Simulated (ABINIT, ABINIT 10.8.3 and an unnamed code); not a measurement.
**Do two plane-wave codes agree on SnS2 (P-3m1)?**

Wanted: a cross-check of GW on SnS2 (P-3m1) between programs and kinds of potentials.

Method: PBE and many-body steps on it, plane waves, in ABINIT 10.8.3 and the unnamed code.

Report form: the programs' logs are mostly left out.

**1. Set-up**

Symmetry: P-3m1, No. 164, trigonal system. Conventional cell: a = 3.646 Å, b = 3.646 Å, c = 5.893 Å, α = 90.00°, β = 90.00°, γ = 120.00°. Nearest to Sn lie 6 S at 2.58 Å. Nearest to S lie 3 Sn at 2.58 Å. Farther neighbours and most contacts between anions are not listed.

 The runs that relaxed it are not among those shown.

**2. Empty states on the mesh, 3×3×2 mesh, 460 bands**

This step: ABINIT 10.8.3; DFT, PBE, plane waves, norm-conserving pseudopotentials.

The sums over transitions need many empty states on a uniform mesh; this step solves for them.

File run.abi:

```
acell 3*1.0 Angstrom
rprim 
  3.645599877581 0.000000028408 0.000000000000
  -1.822799963392 3.157182091815 0.000000000000
  0.000000000000 0.000000000000 5.893400000000
ntypat 2
znucl 50 16
natom 3
typat 1 2 2
xred 
  -0.000000000000 0.000000000000 0.000000000000
  0.333333333333 0.666666666667 0.252241545298
  0.666666666667 0.333333333333 0.747758454702
pp_dirpath "pseudos"
pseudos "Sn.upf, S.upf"
ecut 38
ngkpt 3 3 2
nshiftk 1
shiftk 0 0 0
kptopt 1
chksymbreak 0
irdden 1
istwfk *1
nband 460
prtvol 0
optdriver 6
gwr_task "HDIAGO"
paral_kgb 0
occopt 1
indata_prefix "in"
outdata_prefix "out"
tmpdata_prefix "tmp"
```

Run with:

```console
> OMP_NUM_THREADS=1 mpirun -n 8 abinit run.abi > log
```

This step gave:

```yaml
gap: 1.876 eV
k_of_the_valence_top: 0, 0, 0
k_of_the_conduction_bottom: 0.3333, 0, 0.5
least_direct_gap: 1.925 eV
k_points_computed: 6
lowest_point_of_the_top_converged_band_above_the_valence_top: 187.8939 eV
```

On this mesh the gap is 1.876 eV.

The density comes from a self-consistent run that is not shown.

**3. Screening, 3×3×2 mesh, 194 bands, screening to 176.9 eV**

The RPA dielectric matrix is built and inverted for each q.

This step: RPA screening on PBE, plane waves, norm-conserving pseudopotentials.

Edit run.abi of step 2 so:

```diff
@@ -21,10 +21,11 @@
 chksymbreak 0
-irdden 1
 istwfk *1
-nband 460
-prtvol 0
-optdriver 6
-gwr_task "HDIAGO"
-paral_kgb 0
 occopt 1
+irdwfk 1
+optdriver 3
+nband 194
+ecuteps 6.5
+inclvkb 2
+awtr 1
+symchi 1
 indata_prefix "in"
```

Numbers from this step:

| Quantity | Value |
| --- | --- |
| ε∞ with local fields, on this mesh, along the program's q direction | 11.39 |
| the same without local fields | 13.26 |
| plasma frequency | 26.29 eV |
| plane waves in the screening matrix | 373 |

Local fields lower ε∞ by 14 %. On a Γ-centred mesh this coarse the value itself is usually too large, while a short band sum pulls it down.

**4. ABINIT, norm-conserving, Godby-Needs plasmon pole**

The self-energy is evaluated for the states that the input lists, and the levels follow from it, in one-shot runs by the linearised quasiparticle equation.

This step: G0W0 on PBE, plane waves, norm-conserving pseudopotentials.

Edit run.abi of step 3 so:

```diff
@@ -24,8 +24,17 @@
 irdwfk 1
-optdriver 3
+optdriver 4
 nband 194
+gwcalctyp 0
+ecutsigx 38
+symsigma 1
+nkptgw 2
+kptgw 
+  0.0000000000 0.0000000000 0.0000000000
+  0.3333333333 0.0000000000 0.5000000000
+bdgw 
+  15 19
+  16 19
 ecuteps 6.5
-inclvkb 2
-awtr 1
-symchi 1
+irdscr 1
+ppmodel 1
 indata_prefix "in"
```

This step gave:

```yaml
g0w0_gap_on_the_points_computed: 2.764 eV
starting_gap_on_the_mesh: 1.876 eV
k_of_the_valence_top: 0, 0, 0
k_of_the_conduction_bottom: 0.3333, 0, 0.5
z_at_the_valence_top: 0.771
z_at_the_conduction_bottom: 0.793
least_direct_g0w0_gap_on_the_computed_points: 2.834 eV
```

The gap on the mesh goes from 1.88 eV to 2.76 eV, a correction of +0.89 eV.

**5. The unnamed code, norm-conserving, Godby-Needs plasmon pole**

This step: unnamed code; G0W0 on PBE, plane waves, norm-conserving pseudopotentials.

G0W0 replaces the xc potential by the self-energy, built once from these orbitals. Only a window of levels is corrected, while the sums run over the empty bands that the input names.

File input.yaml:

```yaml
crystal:
  lattice:
    - [3.6455998776, 2.84e-08, 0.0]
    - [-1.8227999634, 3.1571820918, 0.0]
    - [0.0, 0.0, 5.8934]
  atoms:
    - { symbol: Sn, position: [0.0, 0.0, 0.0] }
    - { symbol: S, position: [0.3333333333, 0.6666666667, 0.2522415453] }
    - { symbol: S, position: [0.6666666667, 0.3333333333, 0.7477584547] }
kpoints:
  mp_grid: { grid: [3, 3, 2] }
hamiltonian:
  xc: pbe
  pseudopotentials: { kind: nc, accuracy: stringent }
scf:
  occupations: { method: fixed }
gw:
  n_empty_bands: 177
  ecut_chi: 176.87
  qp_bands: [v2, c2]
  qp_kpoints: [[0.0, 0.0, 0.0], [0.3333333333333, 0.0, 0.5]]
  screening: { model: godby_needs }
  pair_densities: pseudo
  plasmon_pole_fit_frequency: 26.2893
basis:
  ecutwfc: 1034.03
```

Run with:

```console
> dft run input.yaml --threads 8 --pin off --max-ram 14745MiB --backend cpu --events-out ev --progress --plain --runs-dir out
```

Elapsed: 5 s, on 8 threads; peak memory 1.1 GiB.

This step gave:

```
G0W0 gap on the points computed : 2.724 eV
starting gap on the mesh        : 1.859 eV
Z at the valence top            : 0.7639
Z at the conduction bottom      : 0.7870
k of the valence top            : 0, 0, 0
k of the conduction bottom      : 0, 0.3333, -0.5
gap by the linearised equation  : 2.727 eV
```

Against G0W0 in ABINIT (3×3×2 mesh, 194 bands, screening to 176.9 eV, Godby-Needs plasmon pole), the gap moves by −0.040 eV.

**6. The unnamed code, PAW, contour deformation**

This step: G0W0 on PBE, plane waves, PAW.

input.yaml, the sections that differ from step 5:

```yaml
hamiltonian:
  xc: pbe
gw:
  n_empty_bands: 177
  ecut_chi: 176.87
  qp_bands: [v2, c2]
  qp_kpoints: [[0.0, 0.0, 0.0], [0.3333333333333, 0.0, 0.5]]
  screening: { model: contour_deformation }
# crystal, kpoints, scf: as in step 5
# basis: removed
```

Run time: 3.5 s. Hardware: 8 threads; peak memory 0.66 GiB.

Numbers from this step:

* G0W0 gap on the points computed: 2.611 eV
* starting gap on the mesh: 1.863 eV
* Z at the valence top: 0.7301
* Z at the conduction bottom: 0.7597
* k of the valence top: 0, 0, 0
* k of the conduction bottom: 0, 0.3333, -0.5
* gap by the linearised equation: 2.617 eV

Against G0W0 in ABINIT (3×3×2 mesh, 194 bands, screening to 176.9 eV, Godby-Needs plasmon pole), the gap moves by −0.153 eV.

**7. The unnamed code, norm-conserving, contour deformation**

This step: G0W0 on PBE, plane waves, norm-conserving pseudopotentials.

Edit input.yaml of step 6 so:

```diff
@@ -13,2 +13,3 @@
   xc: pbe
+  pseudopotentials: { kind: nc, accuracy: stringent }
 scf:
@@ -21 +22,4 @@
   screening: { model: contour_deformation }
+  pair_densities: pseudo
+basis:
+  ecutwfc: 1034.03
```

It took 5 s on 8 threads; peak memory 1.2 GiB; 30 s of CPU time.

This step gave:

```yaml
g0w0_gap_on_the_points_computed: 2.679 eV
starting_gap_on_the_mesh: 1.859 eV
k_of_the_valence_top: 0, 0, 0
k_of_the_conduction_bottom: 0, 0.3333, -0.5
gap_by_the_linearised_equation: 2.689 eV
```

Against G0W0 in the unnamed code (3×3×2 mesh, 190 bands, screening to 176.87 eV, contour deformation), the gap moves by +0.068 eV.

**8. Side by side**

Times are wall times on the hardware named with each run, good to a factor of about two.

```
                                              run   mesh  bands  screening cutoff (eV)  DFT gap (eV)  gap on the mesh (eV)  direct (eV)  ε∞ used   time
ABINIT, norm-conserving, Godby-Needs plasmon pole  3×3×2    194                  176.9         1.876                 2.764        2.834    11.39      -
unnamed code, norm-conserving, Godby-Needs plasmon pole  3×3×2    194                 176.87         1.859                 2.724            -    11.03    5 s
                unnamed, PAW, contour deformation  3×3×2    190                 176.87         1.863                 2.611            -    11.05  3.5 s
    unnamed, norm-conserving, contour deformation  3×3×2    194                 176.87         1.859                 2.679            -    11.03    5 s
```

**9. Results**

```json
{
  "ABINIT, norm-conserving, Godby-Needs plasmon pole": "2.764 eV",
  "unnamed code, norm-conserving, Godby-Needs plasmon pole": "2.724 eV",
  "unnamed code, PAW, contour deformation": "2.611 eV",
  "unnamed code, norm-conserving, contour deformation": "2.679 eV",
  "known limits": "not at the basis limit; no spin-orbit coupling; coarse k mesh"
}
```

**Reading.** The unnamed code, norm-conserving, Godby-Needs plasmon pole lies −0.040 eV from ABINIT, norm-conserving, Godby-Needs plasmon pole; the starts differ by −0.017 eV and the shifts by −0.023 eV. The unnamed code, PAW, contour deformation lies −0.153 eV from ABINIT, norm-conserving, Godby-Needs plasmon pole; the starts differ by −0.012 eV and the shifts by −0.141 eV. The unnamed code solves the quasiparticle equation for its root while ABINIT linearises it; linearised, the unnamed code gives 2.617 eV, −0.147 eV from ABINIT. The unnamed code, norm-conserving, contour deformation lies −0.085 eV from ABINIT, norm-conserving, Godby-Needs plasmon pole; the starts differ by −0.017 eV and the shifts by −0.068 eV. The unnamed code solves the quasiparticle equation for its root while ABINIT linearises it; linearised, the unnamed code gives 2.689 eV, −0.075 eV from ABINIT. Rows with PAW differ in potentials and in the treatment of core-valence exchange; only pairs with norm-conserving files and the same frequency model test the programs themselves. The unnamed code builds its density on the GW mesh itself and its time holds the whole chain; ABINIT read a density from a denser mesh. Bands and cutoff are finite, so the gap is not at the basis limit. The miss can reach some tenths of an eV and take either sign; the mesh is an error of its own. In the G0W0 runs levels were corrected at 2 k points alone, so a gap called «on the mesh» is the least over those, and an edge elsewhere would be missed. A denser mesh or path gives a starting gap of 1.38 eV: the GW mesh misses a band edge, so its gaps are not the fundamental one. The 3×3×2 mesh is coarse for this cell (its supercell is 11 Å along the shortest edge). The RPA ε∞ on it, from the PBE start, is 6.72 and 13.19; such meshes misread the long-range screening, most where the gap is narrow. The many-body steps are scalar-relativistic: spin-orbit coupling is not in them.

[Paths, hosts, dates, memory and timing lines, banners, echoed tables and standing remarks are left out of the program output.]

[Logs are printed without paths, hosts, clocks, repeated set-up lines and the standing remarks that a program may print on its own settings, such as how far it seeks lower states.]

[Runs of the session that timed out or met a known fault of the program may be left out.]

[Hosts, paths, dates, database ids (printed as entryN), source tags and the programs' standing remarks are cut or masked in the printed files.]

[G0W0 gaps are taken among the corrected bands and points alone; a level outside them can change the order at an edge.]

[Where the unnamed code stands beside ABINIT at settings called matched, ABINIT's density can come from a denser mesh and the files from another edition; pairs whose starting gaps differed by over 0.03 eV were left out, so agreement reads better than it is.]
